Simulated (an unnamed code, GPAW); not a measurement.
# Energy-loss spectra of MgBr2 (model structure) at finite momentum

What would EELS show for MgBr2 (model structure) at finite q? The structure is a model built here, which may or may not match a known phase. The cell is first relaxed with the unnamed code.

Program: GPAW 26.7.0. Level of theory: DFT, RPBE, plane-wave PAW (GPAW data sets), scalar-relativistic, RPA, finite momentum transfer. Results are calculated unless marked as measured.

### Step 1. The structure

The cell holds 3 atoms: 2 Br and 1 Mg. Its edges and angles: a = 3.802 Å, b = 3.802 Å, c = 30.118 Å, α = 90.0°, β = 90.0°, γ = 120.0°. All I replaced by Br in a single layer of MgI2. Vacuum lies along c. The height across the vacuum is the one that the program set for its solve, not the one typed.

### Step 2. Relaxation

Spectra hang on bond lengths, so the cell is first brought to its minimum.

This step: DFT, RPBE, plane-wave PAW, default files, scalar-relativistic, relaxation (unnamed code).

input.yaml

```yaml
crystal:
  lattice:
    - [3.80208115, 0.0, 0.0]
    - [-1.90104057, 3.29269886, 0.0]
    - [0.0, 0.0, 19.44]
  atoms:
    - { symbol: Br, position: [0.0, 0.0, 0.58125559] }
    - { symbol: Br, position: [0.66666667, 0.33333333, 0.41874441] }
    - { symbol: Mg, position: [0.33333333, 0.66666667, 0.5] }
  periodic: [true, true, false]
kpoints:
  mp_grid: { grid: [7, 7, 1] }
scf:
  occupations: { method: fermi_dirac, width: 0.05 }
hamiltonian:
  xc: rpbe
output:
  forces: true
  stress: true
relax:
  f_tol: 0.02
  max_steps: 50
  cell: {}
```

Launch:

```sh
> dft run input.yaml --threads 1 --pin off --max-ram 4096MiB --backend cpu --events-out ev --progress --plain --runs-dir out
```

Numbers of over 12 decimals in the logs are rounded to 6 here.

Log:

```text
[...]
F+E_penalty+E_count = -7510.09930646 eV   max|allowed force component| = 1.712e-3 eV/Å   (the final SCF, on the basis selected at the relaxed cell)
  cell:  # Å, volume = 407.0255 Å³
    - [3.950293, -2.999281836929422e-9, 0]
    - [-1.975146, 3.421054, 0]
    - [0, 0, 30.118435]
  atoms:
    - { symbol: Br, position: [-1.5316744022828695e-18, -7.658372006378696e-19, 0.372910] }
    - { symbol: Br, position: [0.666667, 0.333333, 0.272542] }
    - { symbol: Mg, position: [0.333333, 0.666667, 0.322726] }
[key lines of the parts left out:]
SCF converged after 6 iterations
Free energy (F): -7510.099306 eV
Fermi energy:    -5.001225 eV
P = ½ c Tr σ = 0.0122 N/m
```

The job ended after 15 s (1 thread of Arm Neoverse V1, shared host; peak memory 0.45 GiB).

With the open boundary the program solves in a cell lengthened to 30.1 Å along the normal; volumes below are of that cell.

Relaxation path:

| step | energy less that of the first step (eV) | largest force component (eV/Å) | volume (Å³) |
| --- | --- | --- | --- |
| 1 | 0.0000 | 0.0995 | 377.06 |
| 2 | -0.0386 | 0.2208 | 395.74 |
| 3 | -0.0532 | 0.0385 | 404.21 |
| 4 | -0.0539 | 0.0018 | 407.03 |
| 5* | -0.0541 | 0.0017 | 407.03 |

Relaxation steps marked * repeat the geometry before them on a plane-wave basis chosen anew for their cell, so energy and pressure can jump there.

Forces are held to the 12 operations that the run works with; a distortion that breaks them can't arise in this run.

| cell as run | before | after | change |
| --- | --- | --- | --- |
| a (Å) | 3.802 | 3.950 | +3.9 % |
| b (Å) | 3.802 | 3.950 | +3.9 % |

The atoms that moved most (Å, along periodic axes as changes of fractional coordinates times the final cell, across vacuum about the mean position):

| atom | dx | dy | dz | length |
| --- | --- | --- | --- | --- |
| Br2 | 0.000 | 0.000 | 0.068 | 0.068 |
| Br1 | 0.000 | 0.000 | -0.068 | 0.068 |

The relaxed structure:

```xyz
3
Lattice="3.9503 0.0000 0.0000 -1.9751 3.4211 0.0000 0.0000 0.0000 30.1184" Properties=species:S:1:pos:R:3
Br    0.0000    0.0000   11.2315
Br    1.9751    1.1404    8.2085
Mg    0.0000    2.2807    9.7200
```

The relaxation ends with a largest force component of 0.0017 eV/Å.

### Step 3. Ground state

The self-consistent density comes first; it also tells whether there is a gap, which decides the occupations and the need for a Drude term.

This step: DFT, RPBE, plane-wave PAW (GPAW data sets), scalar-relativistic, ground state (GPAW 26.7.0).

The cell differs from the one that the last finished run ended in (c 30.118 → 19.440 Å).

gs.py

```python
from ase import Atoms
from ase.dft.bandgap import bandgap
from gpaw import GPAW, PW, FermiDirac

atoms = Atoms(['Br', 'Br', 'Mg'],
              cell=[[3.95029276, 0.00000000, 0.00000000],
                    [-1.97514638, 3.42105388, 0.00000000],
                    [0.00000000, 0.00000000, 19.44000000]],
              scaled_positions=[[1.00000000, 1.00000000, 0.57775047],
                                [0.66666667, 0.33333333, 0.42224953],
                                [0.33333333, 0.66666667, 0.50000000]],
              pbc=[True, True, False])
atoms.calc = GPAW(mode=PW(400), xc='RPBE', kpts={'size': (7, 7, 1), 'gamma': True},
                  occupations=FermiDirac(0.05), maxiter=150, txt='gs.txt')
print('energy (eV)', atoms.get_potential_energy())
print('Fermi level (eV)', atoms.calc.get_fermi_level())
print('valence electrons', atoms.calc.get_number_of_electrons())
print('gap (eV)', bandgap(atoms.calc, output=None)[0])
print('direct gap (eV)', bandgap(atoms.calc, direct=True, output=None)[0])
atoms.calc.write('gs.gpw')
```

Launch:

```sh
> OMP_NUM_THREADS=1 python gs.py
```

Log:

```text
__  _  _
 | _ |_)|_||  |
 |__||  | ||/\| - 26.7.0

Versions:
  Python: 3.12.14
  ASE:    3.29.0
  Numpy:  2.5.5
  Scipy:  1.18.1
  Libxc:  7.0.0

Input parameters:
  mode=PW(ecut=400.0),
  kpts=MonkhorstPack(size=(7, 7, 1), gamma=True),
  maxiter=150,
  occupations=Occupations(name='fermi-dirac', width=0.05, fixmagmom=False),
  xc=XC(name='RPBE')

Diagonalizing LCAO Hamiltonian
Converting LCAO to pw mode

[...]
|          5 |       -17.643 |     2.000 |
[...]
|         14 |         2.249 |     0.000 |
|         15 |         2.261 |     0.000 |

Gap: 4.790 eV
Transition (v -> c):
  (s=0, k=0, n=11, [0.00, 0.00, 0.00]) -> (s=0, k=0, n=12, [0.00, 0.00, 0.00])
No difference between direct/indirect transitions
vacuum-level: 2.588  # V

--- standard output ---
energy (eV) -8.718386
Fermi level (eV) -2.391150
valence electrons 24.0
gap (eV) 4.789791
direct gap (eV) 4.789791
[key lines of the parts left out:]
Converged in 17 steps
Free energy:      -8.718386
dipole moment: (-8.102709, -13.465785, -0.000029)  # |e|*Ang
```

Read-outs, printed or worked out from the files:

| Item | Value |
| --- | --- |
| energy | -8.718 eV |
| Fermi energy | -2.391 eV |
| gap on the k-mesh | 4.790 eV |
| direct gap on the mesh | 4.790 eV |
| electrons | 24 |

There is a gap, 4.79 eV on this mesh (points off the mesh can give less).

### Step 4. Bands for the response

The response needs many more empty bands than the density does.

This step: DFT, RPBE, plane-wave PAW (GPAW data sets), scalar-relativistic, bands at fixed density (GPAW 26.7.0).

nscf.py

```python
from ase.dft.bandgap import bandgap
from gpaw import GPAW, FermiDirac

calc = GPAW('gs.gpw').fixed_density(kpts={'size': (18, 18, 1), 'gamma': True}, nbands=59, convergence={'bands': 53},
                                    occupations=FermiDirac(0.001), txt='nscf.txt')
print('gap (eV)', bandgap(calc, output=None)[0])
print('direct gap (eV)', bandgap(calc, direct=True, output=None)[0])
print('top band over the Fermi level (eV)', min(calc.get_eigenvalues(kpt=k)[52] for k in range(len(calc.get_ibz_k_points()))) - calc.get_fermi_level())
calc.write('full.gpw', mode='all')
```

Launch:

```sh
> OMP_NUM_THREADS=1 python nscf.py
```

Log:

```text
Diagonalizing LCAO Hamiltonian
Converting LCAO to pw mode
convergence criteria:
- Maximum integral of absolute [eigenst]ate change: 4e-08 eV^2 / valence electron
maximum number of iterations: 150

SCF iterations
|iter     |      energy | eigst |  dens |
|iter:   1||             | +3.58 |       |
|iter:   2||             | +2.41 |       |
|iter:   3||             | +1.78 |       |
[...]
|iter:  14||             | -6.44 |       |
|iter:  15||             | -7.12 |       |
|iter:  16||             | -7.80c|       |
SCF steps: 16
  __  _  _
 | _ |_)|_||  |
 |__||  | ||/\| - 26.7.0

Versions:
  Python: 3.12.14
  ASE:    3.29.0
  Numpy:  2.5.5
  Scipy:  1.18.1
  Libxc:  7.0.0

Input parameters:
  mode=PW(ecut=400.0),
  convergence={'bands': 53},
  gpts=array([20, 20, 90]),
  kpts=MonkhorstPack(size=(18, 18, 1), gamma=True),
  maxiter=150,
  nbands=59,
  occupations=Occupations(name='fermi-dirac', width=0.001, fixmagmom=False),
  parallel={},
  xc=XC(name='RPBE')

--- standard output ---
gap (eV) 4.789791
direct gap (eV) 4.789791
top band over the Fermi level (eV) 17.732723
```

### Step 5. Loss at finite momentum

The inverse dielectric function at finite momentum is what electrons and inelastic X-rays measure.

This step: DFT, RPBE, plane-wave PAW (GPAW data sets), scalar-relativistic, RPA, finite momentum transfer (GPAW 26.7.0).

eels.py

```python
import numpy as np
from gpaw.response.df import DielectricFunction

df = DielectricFunction('full.gpw', frequencies={'type': 'nonlinear', 'domega0': 0.03, 'omega2': 8},
                        ecut=50,
                        eta=0.1,
                        nbands=53,
                        truncation='2D',
                        txt='df.txt')
for i, q_c in enumerate([[0.0000000000, 0.0555555556, 0.0000000000], [0.0000000000, 0.1666666667, 0.0000000000], [0.0000000000, 0.3333333333, 0.0000000000], [0.0000000000, 0.5000000000, 0.0000000000], [0.0000000000, 0.7777777778, 0.0000000000], [0.0000000000, 1.0000000000, 0.0000000000]]):
    df.get_eels_spectrum(xc='RPA', q_c=np.array(q_c), filename=f'eels_{i}.csv')
```

Launch:

```sh
> OMP_NUM_THREADS=1 python eels.py
```

Log:

```text
Using integrator: PointIntegrator
NonLinearFrequencyDescriptor(from 0.000 to 97.120 eV, 538 points)
Nonperiodic BCs:  [False False  True]
Using integrator: PointIntegrator
NonLinearFrequencyDescriptor(from 0.000 to 97.120 eV, 538 points)
Nonperiodic BCs:  [False False  True]

Calculating chi0 body with:
    Ground state adapter containing:
    Number of spins: 1
    Number of kpoints: 324
    Number of irreducible kpoints: 91
    Number of completely occupied states: 12
    Number of partially occupied states: 12

    Linear response parametrization:
    q_c: [0.0, 0.0555555556, 0.0]
    Number of frequency points: 538
    Planewave cutoff: 50.0
    Number of bands: 53
    Number of planewaves: 202
    Broadening (eta): 0.1

Integrating chi0 body.

Symmetries of q_c:
    Direct symmetries (Uq -> q): 2
    Indirect symmetries (TUq -> q): 0
In total 2 allowed symmetries.

171 groups of equivalent kpoints. 47.222222% reduction.

Integral kind: spectral function
```

Numbers from this step:

* centre of weight of the strongest loss peak in the window: 11.48 eV

The loss function −Im 1/ε(q,E) has structure finer than the step of the table below, so its rows give means over 1 eV, whole bins alone (the curve runs from 0 to 17.7 eV). Peaks (eV: height): q = 0.10 Å⁻¹ 10.7: 1.04, 13.6: 0.798; q = 0.31 Å⁻¹ 12.2: 0.537, 14.0: 0.655; q = 0.61 Å⁻¹ 8.7: 0.168, 12.3: 0.296, 14.3: 0.393; q = 0.92 Å⁻¹ 12.5: 0.224, 14.5: 0.230; q = 1.43 Å⁻¹ 12.2: 0.142, 13.7: 0.127, 16.0: 0.127.

The momentum lies along (0.00, 1.00, 0.00); shown as far as the bands summed reach, 18 eV; for a sheet the height is as the program scales it. The loss function −Im 1/ε(q,E) by energy loss; means over each step:

| energy loss (eV) | q = 0.10 Å⁻¹ | q = 0.31 Å⁻¹ | q = 0.61 Å⁻¹ | q = 0.92 Å⁻¹ | q = 1.43 Å⁻¹ |
| --- | --- | --- | --- | --- | --- |
| 1 | 8.9e-4 | 4.3e-4 | 2.5e-4 | 1.7e-4 | 1.2e-4 |
| 2 | 0.00198 | 9.3e-4 | 5.3e-4 | 3.7e-4 | 2.4e-4 |
| 3 | 0.00367 | 0.00162 | 8.9e-4 | 6.1e-4 | 4.1e-4 |
| 4 | 0.00814 | 0.00298 | 0.00147 | 9.9e-4 | 6.8e-4 |
| 5 | 0.0825 | 0.0201 | 0.00331 | 0.00271 | 0.00236 |
| 6 | 0.125 | 0.0585 | 0.0291 | 0.0147 | 0.0113 |
| 7 | 0.335 | 0.0949 | 0.0534 | 0.0341 | 0.0209 |
| 8 | 0.564 | 0.223 | 0.0966 | 0.0566 | 0.0318 |
| 9 | 0.529 | 0.231 | 0.140 | 0.0902 | 0.0553 |
| 10 | 0.632 | 0.258 | 0.131 | 0.0897 | 0.0660 |
| 11 | 0.918 | 0.388 | 0.192 | 0.132 | 0.101 |
| 12 | 0.766 | 0.490 | 0.270 | 0.192 | 0.131 |
| 13 | 0.657 | 0.457 | 0.266 | 0.190 | 0.119 |
| 14 | 0.600 | 0.593 | 0.352 | 0.205 | 0.118 |
| 15 | 0.393 | 0.468 | 0.338 | 0.215 | 0.109 |
| 16 | 0.331 | 0.399 | 0.320 | 0.211 | 0.121 |
| 17 | 0.277 | 0.329 | 0.271 | 0.181 | 0.118 |

### Step 6. A changed input

In this try the input is made faulty on purpose, to show what that does.

eels.py

```python
import numpy as np
from gpaw.response.df import DielectricFunction

df = DielectricFunction('full.gpw', frequencies={'type': 'nonlinear', 'domega0': 0.03, 'omega2': 8},
                        ecut=50,
                        eta=0.1,
                        nbands=53,
                        truncation='2D',
                        txt='df.txt')
for i, q_c in enumerate([[0.0137000000, 0.0000000000, 0.0000000000]]):
    df.get_eels_spectrum(xc='RPA', q_c=np.array(q_c), filename=f'eels_{i}.csv')
```

Launch:

```sh
> OMP_NUM_THREADS=1 python eels.py
```

Log:

```text
Using integrator: PointIntegrator
NonLinearFrequencyDescriptor(from 0.000 to 97.120 eV, 538 points)
Nonperiodic BCs:  [False False  True]
Using integrator: PointIntegrator
NonLinearFrequencyDescriptor(from 0.000 to 97.120 eV, 538 points)
Nonperiodic BCs:  [False False  True]

Calculating chi0 body with:
    Ground state adapter containing:
    Number of spins: 1
    Number of kpoints: 324
    Number of irreducible kpoints: 91
    Number of completely occupied states: 12
    Number of partially occupied states: 12

    Linear response parametrization:
    q_c: [0.0137, 0.0, 0.0]
    Number of frequency points: 538
    Planewave cutoff: 50.0
    Number of bands: 53
    Number of planewaves: 203
    Broadening (eta): 0.1

Integrating chi0 body.

Symmetries of q_c:
    Direct symmetries (Uq -> q): 1
    Indirect symmetries (TUq -> q): 0
In total 1 allowed symmetries.

  ( 1  0  0)
  ( 0  1  0)
  ( 0  0  1)

324 groups of equivalent kpoints. 0.0% reduction.

Integral kind: spectral function

--- standard output ---
[traceback left out]
ValueError: Requested k-point is not on the grid. Please check that your q-points of interest are commensurate with the k-point grid.
```

The program refused the input before any cycle.

The program's message: “ValueError: Requested k-point is not on the grid. Please check that your q-points of interest are commensurate with the k-point grid.”

The fault put into the input: a momentum transfer that is no difference of mesh points.

The cure is to go back to the base run's input.

### Step 7. What came out

```yaml
centre_of_weight_of_the_strongest_loss_peak_in_the_window: 11.5 eV
```

At q = 0.10 Å⁻¹ the loss function has distinct maxima near 10.7 eV, 11.6 eV, 13.2 eV and 13.6 eV. Heights and fine structure depend on the k-mesh and the broadening typed. The window ends at 18 eV, and stronger loss can lie above it. Excitons are missing, and the RPBE gap sets the onset of loss too low as a rule.

[Machine, clock and banner lines and Python warnings are left out of the logs.]

[Logs are printed without paths, hosts, clocks, repeated set-up lines and the standing remarks that a program may print on its own settings, such as how far it seeks lower states.]

[Hosts, paths, dates, database ids (printed as entryN), source tags and the programs' standing remarks are cut or masked in the printed files.]
